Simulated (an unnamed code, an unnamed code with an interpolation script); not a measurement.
## From a coarse GW mesh to bands everywhere: K2PdBr4 (P4/mmm)

Aim: the G0W0 bands of K2PdBr4 (P4/mmm) along the symmetry lines, with the gap off the mesh.

Method: LDA, Wannier functions and G0W0, plane waves, PAW, in the unnamed code.

## 1. The starting structure

The structure is tetragonal, space group P4/mmm (No. 123). Conventional cell: a = 7.409 Å, b = 7.409 Å, c = 4.309 Å, α = 90.00°, β = 90.00°, γ = 90.00°. K has 8 Br at 3.40 Å nearest. Nearest to Pd lie 4 Br at 2.44 Å. Nearest to Br lie 1 Pd at 2.44 Å and 4 K at 3.40 Å. Farther neighbours and most contacts between anions are not listed.

The cell and positions come from the Crystallography Open Database and are kept as given unless a step says otherwise.

## 2. LDA bands

Levels along a band path, at the cheap level, show where the edges lie and whether the meshes to come will hold them.

This step: DFT, LDA, plane waves, PAW; PAW set soft_1.

File input.yaml:

```yaml
crystal:
  lattice:
    - [7.409, 0.0, 0.0]
    - [0.0, 7.409, 0.0]
    - [0.0, 0.0, 4.309]
  atoms:
    - { symbol: K, position: [0.5, 0.0, 0.5] }
    - { symbol: K, position: [0.0, 0.5, 0.5] }
    - { symbol: Pd, position: [0.0, 0.0, 0.0] }
    - { symbol: Br, position: [0.23323, 0.23323, 0.0] }
    - { symbol: Br, position: [0.76677, 0.23323, 0.0] }
    - { symbol: Br, position: [0.76677, 0.76677, 0.0] }
    - { symbol: Br, position: [0.23323, 0.76677, 0.0] }
kpoints:
  mp_grid: { grid: [2, 2, 4] }
  band_path:
    path:
      - [[0.0, 0.0, 0.0], [0.0, 0.5, 0.0], [0.5, 0.5, 0.0], [0.0, 0.0, 0.0], [0.0, 0.0, 0.5], [0.0, 0.5, 0.5], [0.5, 0.5, 0.5], [0.0, 0.0, 0.5]]
      - [[0.0, 0.5, 0.0], [0.0, 0.5, 0.5]]
      - [[0.5, 0.5, 0.0], [0.5, 0.5, 0.5]]
    npoints: 10
hamiltonian:
  xc: lda
  pseudopotentials: { kind: paw, paw: { folder: soft_1 }, xc_functional: pbe }
scf:
  occupations: { method: fermi_dirac, width: 0.02 }
  n_extra_bands: 125
output:
  eigenvalues: true
  fatbands: true
  write_density: true
  write_potential: true
  elf: true
  volumetric_format: npy
```

Launch:

```sh
$ dft run input.yaml --threads 8 --pin off --max-ram 18432MiB --backend cpu --events-out ev --progress --plain --runs-dir out
```

Numbers of over 12 decimals in the logs are rounded to 6 here.

The program printed:

```text
scf.n_extra_bands = 125 over 32 filled bands (N_el = 64.0): the run solves 157 bands
Engine: dft, x86_64-unknown-linux-gnu
Pseudopotentials: kind: paw
Pseudopotential: K, paw, valence charge 9, recommended cutoff 420 eV (normal), soft_1/K.paw
Pseudopotential: Pd, paw, valence charge 18, recommended cutoff 420 eV (normal), soft_1/Pd.paw
Pseudopotential: Br, paw, valence charge 7, recommended cutoff 420 eV (normal), soft_1/Br.paw
Functional definition: SPW92
  exchange = slater_x
  correlation = pw_c
Crystal: 7 atoms, lattice volume = 236.535 Å³
Basis set: ecut = 420 eV, 4615 PW (Γ)
Bands: 157, of which v1, the nominal top of the filled ones, is band 32 counted from 1 (31 counted from 0)
Symmetry: 16 space group operations
Space group: P4/mmm (ITA 123), of the structure as read, at distance tolerance 6.2e-5 Å
k-points: 9 of 16
Non-local potential: K, projectors of the file, l = 0: 3, l = 1: 2, l = 2: 2
Non-local potential: Pd, projectors of the file, l = 0: 2, l = 1: 2, l = 2: 2, l = 3: 1
Non-local potential: Br, projectors of the file, l = 0: 2, l = 1: 2, l = 2: 2
PAW form: soft (Blöchl's): semilocal exchange-correlation on the pseudo side does not see the compensation charge
PAW frozen core: K, regenerated for the run's functional, and the local potential with it (the file was generated under x = pbe(κ = 0.804, μ = 0.219515), c = pbe(β = 0.066725))
PAW frozen core: Pd, regenerated for the run's functional, and the local potential with it (the file was generated under x = pbe(κ = 0.804, μ = 0.219515), c = pbe(β = 0.066725))
PAW frozen core: Br, regenerated for the run's functional, and the local potential with it (the file was generated under x = pbe(κ = 0.804, μ = 0.219515), c = pbe(β = 0.066725))
PAW one-centre angular grid: K, 110 points (default); XC on 64 Gauss nodes
PAW one-centre angular grid: Pd, 590 points (default); XC on 64 Gauss nodes
PAW one-centre angular grid: Br, 110 points (default); XC on 64 Gauss nodes
Initial density: superposition of atomic densities (chi_scale 0.1, normalization cell, long waves kept (reshape's long-wave potential 0.00 eV rms))
Initial wavefunctions: pseudopotential atomic-orbital guess
Functional: x = slater, c = lda
SCF iter   1: F=—  HF=-20625.273497 eV  |F-HF|=—  |Δ(HF+E_count)|=         —  Δρ=6.60e-2  dr2=1.70e1  ethr=3.10e-3  ⟨swp⟩=5.1  Hψ=6436  notcnv=0  defer=652
preconditioner: auto → Resta (q_TF=auto, 2.194 Å⁻¹)  ε∞=1.4  [insulator: Δε(μ)=1.010 eV  Ē_g=23.812 eV  σ=0.020 eV  W_gap=1.00  n_scr=38 (ndim 8)  ℏωp=15.3 eV  f_vac=0.082  D(μ)=0.00/eV (n_scr^D=0)  ε∞_Penn≈1.4]
SCF iter   2: F=—  HF=-20623.765889 eV  |F-HF|=—  |Δ(HF+E_count)|=    1.51e0  Δρ=6.38e-2  dr2=1.51e1  ethr=3.10e-3  ⟨swp⟩=3.0  Hψ=2010  notcnv=0  defer=1067
SCF iter   3: F=—  HF=-20620.763061 eV  |F-HF|=—  |Δ(HF+E_count)|=    3.00e0  Δρ=1.46e-2  dr2=4.98e-1  ethr=3.10e-3  ⟨swp⟩=2.6  Hψ=1997  notcnv=0  defer=1059
SCF iter   4: F=—  HF=-20620.551932 eV  |F-HF|=—  |Δ(HF+E_count)|=   2.11e-1  Δρ=4.76e-3  dr2=4.69e-2  ethr=7.78e-4  ⟨swp⟩=1.6  Hψ=1643  notcnv=0  defer=1063
SCF iter   5: F=—  HF=-20620.535111 eV  |F-HF|=—  |Δ(HF+E_count)|=   1.68e-2  Δρ=9.22e-4  dr2=2.62e-3  ethr=7.32e-5  ⟨swp⟩=2.4  Hψ=560  notcnv=0  defer=1063
SCF iter   6: F=—  HF=-20620.534822 eV  |F-HF|=—  |Δ(HF+E_count)|=   2.89e-4  Δρ=1.66e-4  dr2=1.33e-4  ethr=4.09e-6  ⟨swp⟩=2.0  Hψ=499  notcnv=0  defer=1063
SCF iter   7: F=—  HF=-20620.534849 eV  |F-HF|=—  |Δ(HF+E_count)|=   2.73e-5  Δρ=7.08e-5  dr2=1.76e-5  ethr=2.08e-7  ⟨swp⟩=2.2  Hψ=599  notcnv=0  defer=1063
SCF iter   8: F=—  HF=-20620.534572 eV  |F-HF|=—  |Δ(HF+E_count)|=   2.78e-4  Δρ=1.39e-5  dr2=5.94e-7  ethr=2.75e-8  ⟨swp⟩=1.3  Hψ=1102  notcnv=0  defer=1063
SCF iter   9: F=-20620.534573 eV  HF=-20620.534573 eV  |F-HF|=8.81e-9  |Δ(HF+E_count)|=   7.38e-7  Δρ=3.13e-6  dr2=2.41e-8  ethr=1.56e-10  ⟨swp⟩=14.2  Hψ=11573  notcnv=0
SCF 1 converged in 9 iterations: F = -20620.534573 eV  dr2 = 2.41e-8
[...]
NSCF: frozen V_eff on 93 k-points
SCF converged after 9 iterations
Free energy (F): -20620.534573 eV
Harris-Foulkes:  -20620.534573 eV  (|F-HF|=8.81e-9)
Internal energy: -20620.534573 eV  (E = F + TS)
E sigma→0 (E₀):  -20620.534573 eV
Fermi energy:    2.954189 eV
--- Per-component energies (eV) ---
  E_band       = -735.076832
  E_kinetic    = 1484.656780
  E_local      = -6713.663673  (includes V_loc(G=0)·N_el)
  E_nonlocal   = 621.225937
  E_hartree    = 2664.540945
  E_xc         = -1182.374476
  E_vxc        = -940.102454  (∫ρ·V_xc dr)
  E_paw        = -14075.528140  (= ΣΔE_a)
  E_vpaw       = -516.270507  (= ΣTr[D̂ρ^β])
  E_aug_tail   = 0.000186  (compensation charges beyond the density's cutoff)
  E_ewald      = -3421.413911
  E_core_change = 2.021780  (= ΣΔE_core)
  E_smearing   = -0.000000  (= −TS)
  E_closure    = -0.000000  (closes the sum)
  Σ components = -20620.534573   (vs F -20620.534573, Δ=0.00e0)
--- Band table (eV; the first three rows and the last of 9) ---
  k-point 0: bands = [... 28 lower, 1.5335, 1.9368, 2.3249, 2.3249, 4.4655, 5.8411, 7.1135, 8.5684, ... 121 higher]
  k-point 1: bands = [... 28 lower, 1.8694, 2.0002, 2.1619, 2.1619, 4.4898, 6.7469, 7.4663, 7.8161, ... 121 higher]
  k-point 2: bands = [... 28 lower, 2.0363, 2.0363, 2.0661, 2.1820, 4.5147, 6.3849, 7.9623, 8.1083, ... 121 higher]
  k-point 8: bands = [... 28 lower, 1.9543, 1.9543, 2.0438, 2.2614, 3.6551, 7.3007, 8.7972, 9.0831, ... 121 higher]
```

Wall time 18 s (8 threads of Intel Xeon at 2.60GHz (Ice Lake), shared host); peak memory 2.5 GiB; 2.3 min of CPU time.

The column dr2 measures how far the density is from self-consistency, as an energy; F and HF (Harris–Foulkes) agree once it is small.

This step gave:

```
filled bands         : 32
gap                  : 1.081 eV
valence top at       : X
conduction bottom at : M
least direct gap     : 1.109 eV
```

The gap is indirect, with the least direct gap 0.03 eV higher.

The electronic bands at the labelled points (eV, zero at the top of the highest nominally filled band):

```csv
point,band 29,band 30,band 31,band 32,band 33,band 34,band 35,band 36
Γ,-0.87,-0.47,-0.08,-0.08,2.06,3.44,4.71,6.16
halfway,-0.70,-0.63,-0.10,-0.04,1.87,3.84,5.08,5.58
X,-0.84,-0.65,-0.11,0.00,1.70,4.63,4.71,5.84
halfway,-0.82,-0.39,-0.07,-0.01,1.37,4.91,5.02,5.90
M,-0.81,-0.29,-0.03,-0.03,1.08,5.36,5.36,5.51
halfway,-0.79,-0.46,-0.05,-0.05,1.60,4.22,5.39,5.72
Γ,-0.87,-0.47,-0.08,-0.08,2.06,3.44,4.71,6.16
halfway,-0.54,-0.40,-0.24,-0.24,2.09,4.34,5.06,5.41
Z,-0.37,-0.37,-0.34,-0.22,2.11,3.98,5.56,5.70
halfway,-0.55,-0.43,-0.35,-0.19,1.93,4.21,5.96,6.00
R,-0.56,-0.50,-0.34,-0.16,1.78,4.52,5.89,6.45
halfway,-0.47,-0.42,-0.39,-0.15,1.50,4.69,6.07,6.56
A,-0.45,-0.45,-0.36,-0.14,1.25,4.90,6.39,6.68
halfway,-0.47,-0.41,-0.41,-0.17,1.70,4.42,6.16,6.30
Z,-0.37,-0.37,-0.34,-0.22,2.11,3.98,5.56,5.70
jump to X,-0.84,-0.65,-0.11,0.00,1.70,4.63,4.71,5.84
halfway,-0.63,-0.46,-0.33,-0.19,1.74,5.12,5.46,5.79
R,-0.56,-0.50,-0.34,-0.16,1.78,4.52,5.89,6.45
jump to M,-0.81,-0.29,-0.03,-0.03,1.08,5.36,5.36,5.51
halfway,-0.46,-0.32,-0.28,-0.28,1.16,5.45,6.27,6.44
A,-0.45,-0.45,-0.36,-0.14,1.25,4.90,6.39,6.68
```

ELF in the ab plane at fractional z = 0.000, with atoms of Pd and Br within 0.2 Å of it. It is the smooth field of the valence electrons, not physical close to the nuclei.

Ten even steps from '0' (0.00) to '9' (0.89), each cell a mean:
```
333222221000012222243
532467775100367776324
325889998301589988732
137844898401799636862
148700598401799203872
159842698401689426972
048998986200479999972
037999864100257899861
014676531000024677530
000111100000000111100
000000000000000000000
002444320000012444310
026898753000146888851
048999975200368999972
159975897301589658972
158710598401698204972
148721799401799404862
226877998401699878842
423688986200478987523
432245542000134543233
244211100000000111353
```
Columns run along a (7.4 Å), rows up along b (7.4 Å). Atoms in or near the plane, at fractional coordinates: Pd at (0.00, 0.00), Br at (0.23, 0.23), Br at (0.77, 0.23), Br at (0.77, 0.77), Br at (0.23, 0.77).

Valence density in the ab plane at fractional z = 0.000, with atoms of Pd and Br within 0.2 Å of it. It is the smooth field of the valence electrons, not physical close to the nuclei.

Values in e/Å³, 11 rows by 16 columns, each cell a mean:
```
 8  3  1  0  0  0  0  0  0  0  0  0  0  0  1  6
 1  1  1  1  1  1  0  0  0  0  0  1  1  1  1  1
 0  0  1  0  0  1  0  0  0  0  1  1  0  1  1  0
 0  0  1  1  1  1  0  0  0  0  0  1  1  1  0  0
 0  0  0  0  0  0  0  0  0  0  0  0  0  0  0  0
 0  0  0  0  0  0  0  0  0  0  0  0  0  0  0  0
 0  0  0  0  0  0  0  0  0  0  0  0  0  0  0  0
 0  0  1  1  1  1  0  0  0  0  0  1  1  1  0  0
 0  0  1  0  1  1  0  0  0  0  1  1  0  1  1  0
 2  1  1  1  1  0  0  0  0  0  0  1  1  1  1  1
12  4  1  0  0  0  0  0  0  0  0  0  0  0  2  9
```
Columns run along a (7.4 Å), rows up along b (7.4 Å). Atoms in or near the plane, at fractional coordinates: Pd at (0.00, 0.00), Br at (0.23, 0.23), Br at (0.77, 0.23), Br at (0.77, 0.77), Br at (0.23, 0.77).

## 3. Wannier functions (Br:4p Pd:4d) on 4×4×8

Localised functions give a small Hamiltonian that interpolates between mesh points at no cost.

This step: maximally localised Wannier functions, LDA, plane waves, PAW; PAW set soft_1.

input.yaml, the sections that differ from step 2:

```yaml
kpoints:
  mp_grid: { grid: [2, 2, 4] }
scf:
  occupations: { method: fixed }
  n_extra_bands: 125
output:
  wannier:
    kmesh: [4, 4, 8]
    projections: [{ species: Br, l: p, shell: 4 }, { species: Pd, l: d, shell: 4 }]
    minimise: true
    write_hr: true
    seedname: w
    conv_tol: 1.0e-06
    max_iter: 20000
    stability_check: false
    disentanglement:
      window: [-2.0, 6.99]
      frozen_window: [-2.0, 3.99]
      conv_tol: 1.0e-08
# crystal, hamiltonian: as in step 2
```

The program printed:

```text
[...]
Crystal: 7 atoms, lattice volume = 236.535 Å³
Basis set: ecut = 420 eV, 4615 PW (Γ)
Bands: 157, of which v1, the nominal top of the filled ones, is band 32 counted from 1 (31 counted from 0)
Symmetry: 16 space group operations
[...]
k-points: 9 of 16
[...]
SCF iter   1: F=—  HF=-20625.274022 eV  |F-HF|=—  |Δ(HF+E_count)|=         —  Δρ=6.60e-2  dr2=1.71e1  ethr=3.10e-3  ⟨swp⟩=4.1  Hψ=5023  notcnv=0  defer=1068
[...]
SCF iter   9: F=-20620.534573 eV  HF=-20620.534573 eV  |F-HF|=2.42e-9  |Δ(HF+E_count)|=   7.44e-7  Δρ=3.61e-6  dr2=2.94e-8  ethr=1.56e-10  ⟨swp⟩=15.1  Hψ=12391  notcnv=0
SCF 1 converged in 9 iterations: F = -20620.534573 eV  dr2 = 2.94e-8
[...]
NSCF: frozen V_eff on 34 k-points
the Wannier pass solved 34 of the 128 points of its mesh, and has the states at the others by symmetry: states obtained by the crystal's operations at points that were solved too leave a residual of 6.93e-13 eV (read by the count's bands and the next), within 6.67e-6 eV
SCF converged after 9 iterations
Free energy (F): -20620.534573 eV
[...]
Internal energy: -20620.534573 eV  (E = F + TS)
E sigma→0 (E₀):  -20620.534573 eV
Fermi energy:    2.404432 eV
[...]
--- Band table (eV; the first three rows and the last of 9) ---
  k-point 0: bands = [... 28 lower, 1.5335, 1.9368, 2.3249, 2.3249, 4.4656, 5.8411, 7.1135, 8.5684, ... 121 higher]
  k-point 1: bands = [... 28 lower, 1.8694, 2.0002, 2.1619, 2.1619, 4.4898, 6.7469, 7.4663, 7.8161, ... 121 higher]
  k-point 2: bands = [... 28 lower, 2.0363, 2.0363, 2.0661, 2.1820, 4.5147, 6.3849, 7.9623, 8.1083, ... 121 higher]
  k-point 8: bands = [... 28 lower, 1.9543, 1.9543, 2.0438, 2.2614, 3.6551, 7.3007, 8.7972, 9.0831, ... 121 higher]
Wannier search: line search 1 of at most 20000: gauge-dependent spread (as the search counts it) 0.5382713 Å², largest recent change 7.2e-2 Å² against conv_tol 1.0e-6 Å², 0 stops escaped
```

Run time: 17 s. Hardware: 8 threads; peak memory 2.2 GiB; 2 min of CPU time.

w.win, one line in 2:

```text
! dft wannier90 interface
! states of the run's bands (counted from 1): 1-34
num_wann  = 17
conv_tol = 1e-6
dis_win_min = -2.0
dis_froz_min = -2.0
dis_num_iter = 10000
guiding_centres = true

Ang
                      0.0                    7.409                      0.0
end unit_cell_cart
begin atoms_frac
K                        0.0                      0.5                      0.5
Br                   0.23323                  0.23323                      0.0
Br                   0.76677                  0.76677                      0.0
end atoms_frac
mp_grid = 4 4 8
```

This step gave:

```yaml
gauge_invariant_spread: 25.47 Å²
diagonal_spread: 6.92e-5 Å²
off_diagonal_spread: 0.4609 Å²
total_spread: 25.94 Å²
least_projectability: 0.8127
localisation_steps: 23
disentanglement_steps: 14
r_m_s_interpolation_error: 1.80e-4 eV
r_m_s_error_near_the_gap: 2.23e-4 eV
```

Near the gap the model misses directly solved bands by 0.2 meV r.m.s. and by 2 meV at most in the window tested. This tests the starting bands, not the corrections carried with them.

Wannier functions, by row:

```
function  x (Å)  y (Å)  z (Å)  spread (Å²)  nearest atom  distance (Å)
       1  1.714  1.714      0        1.756           Br4         0.019
       2  1.742  1.679      0        1.765           Br4         0.051
       3  1.679  1.742      0        1.765           Br4         0.051
       4  5.695  1.714      0        1.756           Br5         0.019
       5  5.667  1.679      0        1.765           Br5         0.051
       6   5.73  1.742      0        1.765           Br5         0.051
       7  5.695  5.695      0        1.756           Br6         0.019
       8  5.667   5.73      0        1.765           Br6         0.051
       9   5.73  5.667      0        1.765           Br6         0.051
      10  1.714  5.695      0        1.756           Br7         0.019
      11  1.742   5.73      0        1.765           Br7         0.051
      12  1.679  5.667      0        1.765           Br7         0.051
      13      0      0      0        1.057           Pd3             0
      14      0      0      0        0.864           Pd3             0
      15      0      0      0        0.864           Pd3             0
      16      0      0      0        0.882           Pd3             0
      17      0      0      0        1.124           Pd3             0
```

Frozen up to 1.58 eV; above it the model need not follow the bands. Electronic bands along the path, in eV, zero at the valence-band top:

| point | band 29 | band 30 | band 31 | band 32 | band 33 |
| --- | --- | --- | --- | --- | --- |
| Γ | -0.87 | -0.47 | -0.08 | -0.08 | 2.06 |
| halfway | -0.70 | -0.63 | -0.10 | -0.04 | 1.87 |
| X | -0.84 | -0.65 | -0.11 | 0.00 | 1.70 |
| halfway | -0.82 | -0.39 | -0.07 | -0.01 | 1.37 |
| M | -0.81 | -0.29 | -0.03 | -0.03 | 1.08 |
| halfway | -0.79 | -0.46 | -0.05 | -0.05 | 1.60 |
| Γ | -0.87 | -0.47 | -0.08 | -0.08 | 2.06 |
| halfway | -0.54 | -0.40 | -0.24 | -0.24 | 2.09 |
| Z | -0.37 | -0.37 | -0.34 | -0.22 | 2.11 |
| halfway | -0.55 | -0.43 | -0.35 | -0.19 | 1.93 |
| R | -0.56 | -0.50 | -0.34 | -0.16 | 1.78 |
| halfway | -0.47 | -0.42 | -0.39 | -0.15 | 1.50 |
| A | -0.45 | -0.45 | -0.36 | -0.14 | 1.25 |
| halfway | -0.47 | -0.41 | -0.41 | -0.17 | 1.70 |
| Z | -0.37 | -0.37 | -0.34 | -0.22 | 2.11 |
| jump to X | -0.84 | -0.65 | -0.11 | 0.00 | 1.70 |
| halfway | -0.63 | -0.46 | -0.33 | -0.19 | 1.74 |
| R | -0.56 | -0.50 | -0.34 | -0.16 | 1.78 |
| jump to M | -0.81 | -0.29 | -0.03 | -0.03 | 1.08 |
| halfway | -0.46 | -0.32 | -0.28 | -0.28 | 1.16 |
| A | -0.45 | -0.45 | -0.36 | -0.14 | 1.25 |

The same for Kohn-Sham, solved directly:

```
point  band 29  band 30  band 31  band 32  band 33
    Γ    -0.87    -0.47    -0.08    -0.08     2.06
    X    -0.84    -0.65    -0.11     0.00     1.70
    M    -0.81    -0.29    -0.03    -0.03     1.08
    Γ    -0.87    -0.47    -0.08    -0.08     2.06
    Z    -0.37    -0.37    -0.34    -0.22     2.11
    R    -0.56    -0.50    -0.34    -0.16     1.78
    A    -0.45    -0.45    -0.36    -0.14     1.25
    Z    -0.37    -0.37    -0.34    -0.22     2.11
    X    -0.84    -0.65    -0.11     0.00     1.70
    R    -0.56    -0.50    -0.34    -0.16     1.78
    M    -0.81    -0.29    -0.03    -0.03     1.08
    A    -0.45    -0.45    -0.36    -0.14     1.25
```

(Part 1 of 2 ends here.)

[Paths, hosts, dates, memory and timing lines, banners, echoed tables and standing remarks are left out of the program output.]

[Logs are printed without paths, hosts, clocks, repeated set-up lines and the standing remarks that a program may print on its own settings, such as how far it seeks lower states.]

[Runs of the session that timed out or met a known fault of the program may be left out.]

[Hosts, paths, dates, database ids (printed as entryN), source tags and the programs' standing remarks are cut or masked in the printed files.]
